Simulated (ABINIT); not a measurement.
# GaAs (F-43m): a self-consistent loop beyond G0W0, cycle by cycle, part 3 of 3

How far does self-consistency move the gap of GaAs (F-43m)?

ABINIT 10.8.3; PBE and many-body steps on it, plane waves. Known limits of the many-body steps: not at the basis limit; mesh may overstate the screening; screening runs away on this mesh; no spin-orbit coupling; coarse k mesh.

So far. Step 8 (evGW0, cycle 4): Against the cycle before, the gap moves by −0.001 eV. Step 11 (evGW, cycle 1): Against G0W0 in ABINIT (4×4×4 mesh, 140 bands, screening to 163.3 eV, Godby-Needs plasmon pole), the gap moves by +0.127 eV.

### Step 13. Screening, 4×4×4 mesh, 140 bands, screening to 163.3 eV

This step: RPA screening on PBE from quasiparticle energies, plane waves, norm-conserving pseudopotentials.

run.abi reads:

```
acell 3*1.0 Angstrom
rprim 
  0.000000000000 2.826850000000 2.826850000000
  2.826850000000 0.000000000000 2.826850000000
  2.826850000000 2.826850000000 0.000000000000
ntypat 2
znucl 31 33
natom 2
typat 1 2
xred 
  0.000000000000 0.000000000000 0.000000000000
  0.250000000000 0.250000000000 0.250000000000
pp_dirpath "pseudos"
pseudos "Ga.upf, As.upf"
ecut 45
ngkpt 4 4 4
nshiftk 1
shiftk 0 0 0
kptopt 1
chksymbreak 0
istwfk *1
occopt 1
irdwfk 1
optdriver 3
nband 140
ecuteps 6
inclvkb 2
awtr 1
symchi 1
irdqps 1
gwcalctyp 10
nqptdm 7
qptdm 
  0.2500000000 0.0000000000 0.0000000000
  0.5000000000 0.0000000000 0.0000000000
  0.2500000000 0.2500000000 0.0000000000
  0.5000000000 0.2500000000 0.0000000000
  -0.2500000000 0.2500000000 0.0000000000
  0.5000000000 0.5000000000 0.0000000000
  -0.2500000000 0.5000000000 0.2500000000
indata_prefix "in"
outdata_prefix "out"
tmpdata_prefix "tmp"
```

mrgscr.stdin reads:

```
2
merged
q0_SCR
out_SCR
1
```

The run is started by

```bash
OMP_NUM_THREADS=1 mpirun -n 8 abinit run.abi > log; mrgscr < mrgscr.stdin
```

The log of the run:

```text
.Version 10.8.3 of ABINIT. v10.8.2 released Aug 2026.

 Symmetries : space group F-4 3 m (#216); Bravais cF (face-center cubic)
[... echo of the input left out ...]
== DATASET  1 ==================================================================
-   mpi_nproc: 8, omp_nthreads: 1 (-1 if OMP is not activated)

--- !DatasetInfo
iteration_state: {dtset: 1, }
dimensions: {natom: 2, nkpt: 8, mband: 140, nsppol: 1, nspinor: 1, nspden: 1, mpw: 4477, }
cutoff_energies: {ecut:  45.0, pawecutdg:  -1.0, }
[...]
q-point number  1        q = ( 0.250000, 0.000000, 0.000000) [r.l.u.]
--------------------------------------------------------------------------------
[... chi0 elements left out ...]
  Average fulfillment of the sum rule on Im[epsilon] for q-point    2 :     47.67  [%]

--------------------------------------------------------------------------------
  q-point number  2        q = ( 0.500000, 0.000000, 0.000000) [r.l.u.]
--------------------------------------------------------------------------------
[... chi0 elements left out ...]
  Average fulfillment of the sum rule on Im[epsilon] for q-point    3 :     44.30  [%]

 [... 5 further q-points ...]
```

The job ended after 58 s (8 MPI ranks of Arm Neoverse N1, shared host; peak memory 1.9 GiB; 7.8 min of CPU time).

This step gave:

| Item | Value |
| --- | --- |
| plasma frequency | 36.65 eV |
| plane waves in the screening matrix | 181 |

This screening reads the quasiparticle levels of the cycle before.

### Step 14. evGW, cycle 2

This step: evGW on PBE, plane waves, norm-conserving pseudopotentials.

run.abi: that of step 13 with these lines changed.

```diff
@@ -23,12 +23,10 @@
 irdwfk 1
-optdriver 3
+optdriver 4
 nband 140
-ecuteps 6
-inclvkb 2
-awtr 1
-symchi 1
-irdqps 1
 gwcalctyp 10
-nqptdm 7
-qptdm 
+ecutsigx 45
+symsigma 1
+nkptgw 8
+kptgw 
+  0.0000000000 0.0000000000 0.0000000000
   0.2500000000 0.0000000000 0.0000000000
@@ -40,2 +38,15 @@
   -0.2500000000 0.5000000000 0.2500000000
+bdgw 
+  20 26
+  20 26
+  20 26
+  20 26
+  20 26
+  20 26
+  20 26
+  20 26
+ecuteps 6
+irdscr 1
+ppmodel 1
+irdqps 1
 indata_prefix "in"
```

The run is started by

```bash
OMP_NUM_THREADS=1 mpirun -n 8 abinit run.abi > log
```

The log of the run:

```text
.Version 10.8.3 of ABINIT. v10.8.2 released Aug 2026.

 Symmetries : space group F-4 3 m (#216); Bravais cF (face-center cubic)
[... echo of the input left out ...]
== DATASET  1 ==================================================================
-   mpi_nproc: 8, omp_nthreads: 1 (-1 if OMP is not activated)

--- !DatasetInfo
iteration_state: {dtset: 1, }
dimensions: {natom: 2, nkpt: 8, mband: 140, nsppol: 1, nspinor: 1, nspden: 1, mpw: 4477, }
cutoff_energies: {ecut:  45.0, pawecutdg:  -1.0, }
[...]
.  kptgw no:  3; Maximum DeltaE = ( -10.950   0.000) for band index:  1
[...]
.  kptgw no:  7; Maximum DeltaE = (  -0.002  -0.000) for band index:  6
.  kptgw no:  8; Maximum DeltaE = (  -0.001   0.000) for band index:  1

== END DATASET(S) ==============================================================
================================================================================

 -outvars: echo values of variables after computation  --------
           etotal      0.0000000000E+00
            nband         140
             nkpt           8
          spgroup         216
 [... the other variables as echoed above ...]

 Calculation completed.
```

Run time: 80 s. Hardware: 8 MPI ranks; peak memory 1.9 GiB.

Numbers from this step:

- quasiparticle gap on the mesh: 1.255 eV
- gap of the density functional on the mesh: 0.5078 eV
- k of the valence top: 0, 0, 0
- k of the conduction bottom: 0, 0, 0
- least direct quasiparticle gap on the computed points: 1.255 eV

Against the cycle before, the gap moves by +0.002 eV.

### Step 15. Side by side

Times are wall times on 8 MPI ranks of Arm Neoverse N1, shared host, good to a factor of about two. A run's time includes the screening step that it read.

| run | mesh | bands | screening cutoff (eV) | DFT gap (eV) | gap on the mesh (eV) | direct (eV) | ε∞ used | time |
| --- | --- | --- | --- | --- | --- | --- | --- | --- |
| G0W0 | 4×4×4 | 140 | 163.3 | 0.508 | 1.126 | 1.126 | 140.78 | 74 s |
| evGW0, cycle 1 | 4×4×4 | 140 | 163.3 | 0.508 | 1.280 | 1.280 | 140.78 | 2.4 min |
| evGW0, cycle 2 | 4×4×4 | 140 | 163.3 | 0.508 | 1.182 | 1.182 | 140.78 | 2.4 min |
| evGW0, cycle 3 | 4×4×4 | 140 | 163.3 | 0.508 | 1.194 | 1.194 | 140.78 | 2.4 min |
| evGW0, cycle 4 | 4×4×4 | 140 | 163.3 | 0.508 | 1.193 | 1.193 | 140.78 | 2.4 min |
| evGW, cycle 1 | 4×4×4 | 140 | 163.3 | 0.508 | 1.253 | 1.253 | 71.45 | 2.6 min |
| evGW, cycle 2 | 4×4×4 | 140 | 163.3 | 0.508 | 1.255 | 1.255 | 67.52 | 2.5 min |

### Step 16. What came out

```json
{
 "G0W0": "1.126 eV",
 "evGW0, cycle 1": "1.280 eV",
 "evGW0, cycle 2": "1.182 eV",
 "evGW0, cycle 3": "1.194 eV",
 "evGW0, cycle 4": "1.193 eV",
 "evGW, cycle 1": "1.253 eV",
 "evGW, cycle 2": "1.255 eV",
 "known limits": "not at the basis limit; mesh may overstate the screening; screening runs away on this mesh; no spin-orbit coupling; coarse k mesh"
}
```

In words: Only the bands that the input lists are updated; the others, empty or deep, keep the functional's energies or take a rigid shift. The evGW loop starts from the last levels of evGW0, so its cycles and time come on top of those. evGW0 ends at 1.19 eV, +0.07 eV from G0W0, after 4 cycles that took 5.4 min beside the first screening; the last moved the gap by 0.001 eV. evGW ends at 1.25 eV, +0.13 eV from G0W0, after 2 cycles that took 5.1 min beside the first screening; the last moved the gap by 0.002 eV. The first cycle of evGW0 takes the full correction, without the factor Z, so it overshoots the one-shot value. Against experiment, by evGW, cycle 2: the direct gap of 1.25 eV lies −0.26 eV from the measured 1.51 eV (exciton, 77 K, 2020); the direct gap of 1.25 eV lies −0.16 eV from the measured 1.412 ± 0.01 eV (direct, 300 K, 2008); the direct gap of 1.25 eV lies −0.17 eV from the measured 1.42 eV (direct, 300 K, 2004); the direct gap of 1.25 eV lies −0.16 eV from the measured 1.418 ± 0.005 eV (direct, 300 K, 2008). An exciton line or allowed optical edge lies below the quasiparticle gap by the binding energy; a forbidden edge can push the onset above it. These are gaps on the mesh, at modest bands and cutoff. The calculation has static nuclei and no excitons; a measured gap holds zero-point and thermal motion, which mostly lowers it. Bands and cutoff are finite, so the gap is not at the basis limit. The miss can reach some tenths of an eV and take either sign; the mesh is an error of its own. The 4×4×4 mesh is coarse for this cell, which bears on the long-range parts of exchange and screening. For the PBE start: The RPA ε∞ on this mesh reaches over 25; with a narrow direct gap a coarse mesh can overstate it, and the correction is then too small. For the PBE start: On this mesh the RPA ε∞ passes 90, more than nearly any semiconductor shows; a coarse mesh does this where one point with a narrow direct gap carries much weight. The screening is then too strong, and the G0W0 gap should not be taken as the material's. In the updated screening the q = 0 part is built from Kohn-Sham bands under a rigid shift, the other q from the quasiparticle levels. The many-body steps are scalar-relativistic: spin-orbit coupling is not in them.

[Paths, hosts, dates, memory and timing lines, banners, echoed tables and standing remarks are left out of the program output.]

[Logs are printed without paths, hosts, clocks, repeated set-up lines and the standing remarks that a program may print on its own settings, such as how far it seeks lower states.]

[Runs of the session that timed out or met a known fault of the program may be left out.]

[Hosts, paths, dates, database ids (printed as entryN), source tags and the programs' standing remarks are cut or masked in the printed files.]

[G0W0 gaps are taken among the corrected bands and points alone; a level outside them can change the order at an edge.]

[Where the unnamed code stands beside ABINIT at settings called matched, ABINIT's density can come from a denser mesh and the files from another edition; pairs whose starting gaps differed by over 0.03 eV were left out, so agreement reads better than it is.]
